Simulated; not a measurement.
# The substitutional impurity O_P in BP (F-43m) at charge −1, part 2 of 2

Wanted: the geometry of O_P at charge −1 in BP (F-43m), and the states that it brings. We take a cell of 54 host atoms with 1 P taken out and 1 O put in.

Plane-wave PAW DFT, r2SCAN; relaxation and single points of a defect supercell at fixed charge in a uniform background.

So far. Step 2 (Relaxing the atoms, r2SCAN): Among the atoms that came to bonding distance: B17–O10 1.45 Å (from 1.96); B33–O10 1.45 Å (from 1.96).

### Step 3. Single point

Level of this step: plane-wave PAW DFT, r2SCAN; single point of a charged defect supercell on the structure relaxed with r2SCAN; PAW set soft_1.

This run also reports how far each state near the gap is spread, and the spin density at the nuclei.

File qm1_M2.point/input.yaml:

```yaml
crystal:
  checkpoint: "../qm1_M2.relax.run"
  host: checkpoint
total_charge: -1
basis:
  ecutwfc: 500
  xc_grid: 2
hamiltonian:
  xc: r2scan
  pseudopotentials: { kind: paw, paw: { folder: soft_1 } }
kpoints:
  mp_grid: { grid: [2, 2, 2], shift: [0.5, 0.5, 0.5] }
magnetization:
  spin_polarized: true
  initial_magnetization: 2
  spin_locking: { lock_magnetization: hard }
scf:
  occupations: { method: fixed }
  max_iter: 100
output:
  forces: true
  eigenvalues: true
  charged_corrections:
    epsilon: 9.31
    static_epsilon: 9.42
    defect_position: [0.25, 0.583333, 0.583333]
  eigenstates: { localisation: true }
  populations: true
  efg: {}
  band_densities: [{ bands: [v1, v1] }, { bands: [c1, c1] }]
  write_density: true
  write_potential: true
  volumetric_format: npy
checkpoint:
  read: "../qm1_M2.relax.run"
  write: "../qm1_M2.point.run"
  compress: false
  write_wavefunctions: false
  write_every: 100000
```

On the command line:

```bash
$ dft run input.yaml --threads 4 --pin off --max-ram 7536MiB --backend cpu --events-out ev --progress --plain --runs-dir out
```

Numbers of over 12 decimals in the logs are rounded to 6 here.

Log:

```text
[...]
crystal.checkpoint: the structure is that of <dir>, a `relax` run, at its step 16: its result, under r2scan at a charge of -1 e; 54 atoms read, 0 with a starting moment; crystal.structure_sha256 for this input is
[...]
Crystal: 54 atoms, lattice volume = 630.129 Å³
Basis set: ecut = 500 eV, 16049 PW (Γ), exchange–correlation on 144×144×144 points (8 copies of the dense FFT grid, shifted against one another)
Bands: 164, of which v1, the nominal top of the filled ones, is band 109 counted from 1 (108 counted from 0)
Symmetry: 1 space group operations
[...]
k-points: 4 of 8 (time reversal used)
[...]
Stability of the state it starts from, as read at its close in the collinear treatment: not read, because the mixer in use, unlike msr1, does not test its closes by its own steps (another_mixer); its run was given moments
Starting moments: Σ|m| = 2 μB on 54 of 54 sites; this step starts from the density that it was given
[...]
SCF iter   1: F=—  HF=-24545.953835 eV  |F-HF|=—  |Δ(HF+E_count)|=         —  Δρ=3.88e-7 (↑3.88e-7 ↓3.79e-7)  dr2=4.10e-9  dr2_τ=1.86e-11  dr2_m=1.07e-11  M=2.000 μB ∫|m|=2.270 μB  β_m=1.20  ethr=5.97e-12  ⟨swp⟩=3.5  Hψ=3096  notcnv=0
[...]
SCF iter   2: F=-24545.953835 eV  HF=-24545.953835 eV  |F-HF|=7.39e-10  |Δ(HF+E_count)|=  5.78e-10  Δρ=2.92e-7 (↑2.92e-7 ↓2.92e-7)  dr2=2.41e-9  dr2_τ=9.94e-12  dr2_m=9.02e-13  M=2.000 μB ∫|m|=2.270 μB  ethr=1.88e-12  ⟨swp⟩=7.4  Hψ=5684  notcnv=0
SCF 1 converged in 2 iterations: F = -24545.953835 eV  dr2 = 2.41e-9
[...]
this state was not tested for a lower state beside it, because the mixer in use, unlike msr1, does not test its closes by its own steps (another_mixer; see scf.mixing.algorithm and scf.lower_state_search)
SCF converged after 2 iterations
Magnetization: 2.0000 μB (110.0000 up, 108.0000 down)
Absolute magnetization: 2.2760 μB (∫|ρ↑−ρ↓|, with the PAW one-centre terms)
[...]
Per-site moments (μB) at R_I (Å): [(0.00281499, 0.809589), (-0.00048959, 0.810949), (0.00216822, 0.804350), [... 51 left out ...]
Free energy (F): -24545.953835 eV
[...]
Internal energy: -24545.953835 eV  (E = F + TS)
E sigma→0 (E₀):  -24545.953835 eV
Fermi energy:    10.208906 (↑ 10.208906, ↓ 8.770341) eV
[...]
--- Forces (eV/Å), atoms counted from 1 ---
  atom   1  B     -0.00151292     0.00067829     0.00033186
  atom   2  P      0.00138730     0.00141407    -0.00036320
  [... 1 atom left out ...]
  atom   4  P      0.00183806    -0.00003110    -0.00020533
  [... 5 atoms left out ...]
  atom  10  O      0.00017164     0.00080626     0.00029533
  [... 6 atoms left out ...]
  atom  17  B     -0.00049620    -0.00068784     0.00220796
  [... 8 atoms left out ...]
  atom  26  P      0.00050590     0.00339875    -0.00036182
  [... 2 atoms left out ...]
  atom  29  B     -0.00032677    -0.00072937     0.00169702
  [... 3 atoms left out ...]
  atom  33  B      0.00046077     0.00094208    -0.00122948
  [... 1 atom left out ...]
  atom  35  B     -0.00226372    -0.00203613     0.00036866
  [... 10 atoms left out ...]
  atom  46  P      0.00363129    -0.00076438    -0.00104661
  [... 1 atom left out ...]
  atom  48  P     -0.00260395     0.00378845     0.00099346
  [... 3 atoms left out ...]
  atom  52  P      0.00195209    -0.00040108    -0.00467145
  [... 2 atoms left out ...]
  max |Σ_I F_I| component: 1.19e-3 eV/Å
--- PAW observables at the nuclei: V_zz in 10²¹ V/m², potentials from the cell's mean, atoms counted from 1 ---
  [... 6 lines on atoms farther from the defect left out ...]
  atom   4  P  V_zz =    -1.264581   η = 0.3579   by run symmetry: allowed
            electrostatic potential = -1495.020465 V   contact ρ = 16083.716814 e/Å³   contact ρ_s (e/Å³): all electrons -0.090459, valence -0.068082
  [... 10 lines on atoms farther from the defect left out ...]
  atom  10  O  V_zz =   +13.195532   η = 0.4293   by run symmetry: allowed
[...]
atom  17  B  V_zz =    -0.465064   η = 0.7522   by run symmetry: allowed
[...]
atom  26  P  V_zz =    +1.287578   η = 0.2461   by run symmetry: allowed
[...]
atom  29  B  V_zz =    +0.379512   η = 0.1724   by run symmetry: allowed
[...]
atom  33  B  V_zz =    -0.465121   η = 0.7520   by run symmetry: allowed
[...]
atom  35  B  V_zz =    +0.393806   η = 0.0586   by run symmetry: allowed
[...]
atom  46  P  V_zz =    -1.526676   η = 0.3087   by run symmetry: allowed
[...]
atom  48  P  V_zz =    +1.285294   η = 0.2455   by run symmetry: allowed
[...]
atom  52  P  V_zz =    -1.686790   η = 0.4137   by run symmetry: allowed
[...]
--- Charged-cell corrections in eV (Makov–Payne, q = -1.000 e, ε = 9.310 of the electrons, 9.420 with the ions) ---
[...]
E_corr1          = +0.260537  (monopole, q²α_M/2εL)
  F Makov-Payne    = n/a  (the rows are of the electrons' constant alone; dft place-levels tells what screens the charge)
[...]
--- Band table (eV; the first three rows and the last of 8) ---
[...]
[... further k-points left out ...]
--- Löwdin populations: 54 sites ---
  site symbol       q [e]    m [muB]
     0      B      3.6434     0.0060
     1      P      4.3153    -0.0006
  [... 1 atom left out ...]
     3      P      4.2845    -0.0213
  [... 5 atoms left out ...]
     9      O      6.4098     0.0745
  [... 6 atoms left out ...]
    16      B      3.1955     0.0255
  [... 8 atoms left out ...]
    25      P      4.4182    -0.0002
  [... 2 atoms left out ...]
    28      B      3.6014     0.7385
  [... 3 atoms left out ...]
    32      B      3.1955     0.0255
  [... 1 atom left out ...]
    34      B      3.6027     0.7407
  [... 10 atoms left out ...]
    45      P      4.3462     0.0082
  [... 1 atom left out ...]
    47      P      4.4181    -0.0002
  [... 3 atoms left out ...]
    51      P      4.3466     0.0076
  [... 2 atoms left out ...]
  spilling = 0.008650 (of n_electrons = 218.000000)
--- Band densities, each state counted as filled ---
  window                                       electrons  max residual (eV)  cut levels
  bands: [v1, v1]                    1.000000 + 1.000000             1.0e-5           0
  bands: [c1, c1]                    1.000000 + 1.000000             9.2e-6           0
```

Wall time 62 s (4 threads of Arm Neoverse V1, shared host); peak memory 3 GiB; 4 min of CPU time.

From eigenstates.tsv, first k-point; energies on the run's zero. The participation number counts the atoms that a state is spread over, of 54; bands count from 0.

| spin | band | energy (eV) | occupation | participation | largest share on | share |
| --- | --- | --- | --- | --- | --- | --- |
| down | 102 | 7.544 | 1.00 | 45.5 | B43 | 0.04 |
| down | 103 | 7.742 | 1.00 | 49.3 | B3 | 0.04 |
| down | 104 | 7.923 | 1.00 | 46.5 | O10 | 0.04 |
| down | 105 | 8.098 | 1.00 | 36.9 | O10 | 0.08 |
| down | 106 | 8.621 | 1.00 | 50.1 | B9 | 0.03 |
| down | 107 | 8.770 | 1.00 | 48.0 | O10 | 0.04 |
| down | 108 | 10.294 | 0.00 | 20.6 | B29 | 0.13 |
| down | 109 | 10.850 | 0.00 | 52.5 | P50 | 0.03 |
| down | 110 | 10.924 | 0.00 | 51.2 | P30 | 0.03 |
| down | 111 | 10.989 | 0.00 | 48.6 | B35 | 0.04 |
| down | 112 | 11.194 | 0.00 | 48.7 | B43 | 0.03 |
| up | 104 | 7.873 | 1.00 | 47.1 | O10 | 0.04 |
| up | 105 | 8.007 | 1.00 | 39.2 | O10 | 0.07 |
| up | 106 | 8.589 | 1.00 | 49.8 | B9 | 0.03 |
| up | 107 | 8.664 | 1.00 | 39.8 | B29 | 0.07 |
| up | 108 | 9.159 | 1.00 | 13.0 | B29 | 0.19 |
| up | 109 | 9.990 | 1.00 | 8.9 | B35 | 0.25 |
| up | 110 | 10.839 | 0.00 | 52.7 | P50 | 0.02 |
| up | 111 | 10.906 | 0.00 | 51.3 | P36 | 0.02 |
| up | 112 | 11.018 | 0.00 | 48.6 | P30 | 0.04 |
| up | 113 | 11.188 | 0.00 | 49.1 | P30 | 0.03 |
| up | 114 | 11.198 | 0.00 | 45.2 | P42 | 0.03 |

Under r2SCAN at the first k-point of a 2×2×2 shifted mesh, the highest filled state is spin up, spread over 9 of 54 atoms, and the lowest empty one, 0.30 eV above it, is spin down, spread over 21 of 54 atoms.

Löwdin populations of the atoms near the centre, and their excess over far atoms of the same element, which can also hold differences between inequivalent host sites (the log counts sites from 0):

```
atom  distance from the centre (Å)  electrons  excess
 O10                          0.58      6.410       -
 B17                          1.76      3.196  -0.445
 B33                          1.77      3.196  -0.445
 B29                          2.22      3.601  -0.040
 B35                          2.23      3.603  -0.038
 P48                          3.09      4.418   0.102
 P26                          3.10      4.418   0.102
 P46                          3.20      4.346   0.031
```

The largest moments in the atoms' spheres: B35 0.28, B29 0.28, O10 0.07, B23 0.03, B31 0.02, B53 0.02 μB.

Isotropic hyperfine couplings from the contact spin densities (Fermi contact term with core polarisation, no dipolar part), the largest:

| atom | isotope | distance from the centre (Å) | contact spin density (e/Å³) | A (MHz) |
| --- | --- | --- | --- | --- |
| B29 | 11B | 2.22 | 0.780 | 82.9 |
| B35 | 11B | 2.23 | 0.772 | 82.1 |
| O10 | 17O | 0.58 | 1.64 | -73.5 |
| P28 | 31P | 3.23 | -0.311 | -41.7 |
| P12 | 31P | 3.22 | -0.310 | -41.7 |
| P22 | 31P | 3.23 | -0.310 | -41.6 |
| P6 | 31P | 3.22 | -0.310 | -41.6 |
| B23 | 11B | 4.94 | 0.214 | 22.7 |
| B31 | 11B | 4.92 | 0.175 | 18.6 |
| B53 | 11B | 4.91 | 0.175 | 18.6 |

Spin density in the bc plane at fractional x = 0.250, through the centre, with atoms of P and O and B within 0.45 Å of it.

Ten even steps from '_' (-0.01 e/Å³) to '@' (0.13 e/Å³), each cell a mean:
```
......::::..____..........____....::......____________
______________________________________________________
______________________________________________________
________....______......____....______....____________
________......____::::........::::____........________
..______......__..==++--::....::====::........______..
......____....__..**%%**--....::==####--........__....
::::::....______..++@@##==......::**@@##--________....
::::::::::..______--****==..____..::++**++::______..::
::....::::..______..----::..__::::....----::..____..::
............________......__..++@@++..........______..
______..______________....____::**++::____....________
________________....__________..........____________..
....____________......______........__......________..
......__________........____..................______..
......____________....______....................______
____________________________________........__________
______________________________________________________
__________________________________....________......__
__________________________________......______......__
____________________________________....______......__
__......__________..________........__________________
....::....______........______..::::..________________
..::::::::..____..........____..::::::....____________
```
Columns run along b (9.6 Å), rows up along c (9.6 Å). Atoms in or near the plane, at fractional coordinates: P at (0.25, 0.25), P at (0.25, 0.58), P at (0.25, 0.92), P at (0.58, 0.25), O at (0.63, 0.54), P at (0.58, 0.92), P at (0.92, 0.25), P at (0.91, 0.58), P at (0.92, 0.92), B at (0.67, 0.36).

Valence density in the bc plane at fractional x = 0.250, through the centre, with atoms of P and O and B within 0.45 Å of it. It is the smooth field of the valence electrons, not physical close to the nuclei.

Ten steps, logarithmic in the rise over the least value, from '0' (0.0 e/Å³) to '9' (4.2 e/Å³), each cell a mean:
```
555565566555565566555565566
544455345544455335544465336
543345445543345445543345445
542124566542124566542124566
542113456542002456543112456
543223445542100245554322345
554444455543100124455444445
555555555543211122445555555
555565566543224443234565566
544565345542235775323455346
543345445542136898631245445
542124566542124799852124566
542112456542112578753112456
543222345543222356654222345
554444445554444455555444445
555555555555555566556655555
555565566555565566655666566
544555345544565346544565345
543345445543345545543345545
542124566542124566542124566
542112456542112456542112456
543222345543222345543222345
554444445554444445554444445
555555555555555555555555555
```
Columns run along b (9.6 Å), rows up along c (9.6 Å). Atoms in or near the plane, at fractional coordinates: P at (0.25, 0.25), P at (0.25, 0.58), P at (0.25, 0.92), P at (0.58, 0.25), O at (0.63, 0.54), P at (0.58, 0.92), P at (0.92, 0.25), P at (0.91, 0.58), P at (0.92, 0.92), B at (0.67, 0.36).

Electrostatic potential energy in the bc plane at fractional x = 0.250, through the centre, with atoms of P and O and B within 0.45 Å of it. With pseudopotentials it is smooth inside the atoms' cores, unlike the true potential.

Ten even steps from '0' (-40 eV) to '9' (13 eV), each cell a mean:
```
888850026888851026888851026
789860002789861001689861001
589984000589984000489984000
589998522589998522589998522
789999877899999987789999877
889999988899999998889999988
678988888789999999878888888
767875578889999999888865578
888851026899999999999841026
789861002699999779999951002
589984000489998424899984000
589998522589999622699998522
889999877789999964589999877
889999988889999985579999988
678988887678988885237888887
667864578768865577436865578
888851026888851026777851026
789860002689861002789861001
589984000489984000589984000
589998522589998522589998522
789999877789999877789999877
889999988889999988889999988
678988888778988888678988887
768865578768865578768865578
```
Columns run along b (9.6 Å; values clipped at the 3rd and 97th percentile), rows up along c (9.6 Å). Atoms in or near the plane, at fractional coordinates: P at (0.25, 0.25), P at (0.25, 0.58), P at (0.25, 0.92), P at (0.58, 0.25), O at (0.63, 0.54), P at (0.58, 0.92), P at (0.92, 0.25), P at (0.91, 0.58), P at (0.92, 0.92), B at (0.67, 0.36).

From the caveats of place-levels on the r2SCAN run of this state at a 2×2×2 shifted mesh, each cut to its opening words:

- charge −1 (2 μB): it parts from the run at its places by a charge that spreads by about 1.9 Å along one vector (1.4 Å or more is wide), by its potential at epsilon 9.31, taken [...]
- charge −1 (2 μB): flagged: stability check not made

### Step 4. What came out

* charge: −1
* total moment: 2.00 μB, locked in the input
* energy gained in the first finished relaxation of this state as set up: 2.65 eV, from the randomly displaced start
* largest displacement from the ideal sites: 0.58 Å
* neighbours of O10: B 1.45, B 1.45, B 2.60, B 2.61, P 2.82, P 2.82, P 2.82, P 2.82 Å
* move of O10 off its site: 0.57 Å
* highest filled state at the first k-point: spin up, spread over 9 of 54 atoms
* lowest empty state at the first k-point: 0.30 eV above it, spin down, spread over 21 of 54 atoms

At charge −1 the cell relaxes by 2.65 eV from its start (a figure that depends in part on that start) in its first finished relaxation; after the last one (r2SCAN) atoms stand up to 0.58 Å from the ideal sites; at the first k-point the highest filled state is spread over 9 of 54 atoms and the lowest empty one lies 0.30 eV above it. place-levels (r2SCAN) holds charge −1 at 2 μB (lowest) and 0 μB (0.19 eV over the lowest), and puts (0/−1) at 1.39 eV above the valence top, with a gap of 1.41 eV. The energy fell by 2.654 eV from the randomly displaced start; against the sites as typed, O10 ends farthest off, by 0.58 Å, once the mean shift is taken out. Against a neutral run at the same places, place-levels reads the difference in charge as wide (1.85 Å where it is widest against the cell, wide from 1.36 Å); the carrier so read can be that of either run. Limits: r2SCAN makes the gap too small and tends to spread out bound carriers.

[Logs are printed without paths, hosts, clocks, repeated set-up lines and the standing remarks that a program may print on its own settings, such as how far it seeks lower states.]

[Hosts, paths, dates, database ids (printed as entryN), source tags and the programs' standing remarks are cut or masked in the printed files.]

[A defect's name tells the site on which it was built; relaxed atoms can leave that site.]

[For some hosts the program warned that the k-mesh of the response run may be too coarse for force constants and the static dielectric constant; such warnings are not shown here.]
